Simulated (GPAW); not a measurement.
Planning a run of GPAW 26.7.0 on BN (R3m). The input:

```python
import json
import numpy as np
from gpaw.mpi import world
from gpaw.response.g0w0 import G0W0

gw = G0W0('full.gpw',
    filename='gw',
    kpts=[0, 22, 45, 60],
    bands=(2, 6),
    ecut=90,
    nbands=35,
    integrate_gamma='WS',
    ppa=True,
    xc='rALDA',
    fxc_mode='GWG')
gw.calculate()
res = {mode: {k: v for k, v in r.items() if k != 'sigma_eskwn'}
       for mode, r in gw.all_results.items()}

if world.rank == 0:
    with open('result.json', 'w') as f:
        json.dump(res, f, default=lambda x: x.tolist())
```

```sh
mpirun -n 4 gpaw python run.py
```

The stored states that it reads are on a 8×8×8 mesh. Symmetry: R3m, No. 160, trigonal system. The conventional cell has a = 2.502 Å, b = 2.502 Å, c = 10.119 Å, α = 90.00°, β = 90.00°, γ = 120.00°. Nearest to B lie 3 N at 1.44 Å. Nearest to N lie 3 B at 1.44 Å. Farther neighbours and most contacts between anions are not listed.

How long will it take on 4 MPI ranks of Intel Xeon Platinum 8488C (Sapphire Rapids), shared host, and how much memory?

It took 3.4 min; on shared hardware allow 1.7 min to 6.8 min. Peak host memory was 1.4 GiB.

The screening grows as filled bands × empty bands × pairs of k points, times the square of the screening basis for the matrix.

[Paths, hosts, dates, memory and timing lines, banners, echoed tables and standing remarks are left out of the program output.]

[Logs are printed without paths, hosts, clocks, repeated set-up lines and the standing remarks that a program may print on its own settings, such as how far it seeks lower states.]

[Runs of the session that timed out or met a known fault of the program may be left out.]

[Hosts, paths, dates, database ids (printed as entryN), source tags and the programs' standing remarks are cut or masked in the printed files.]
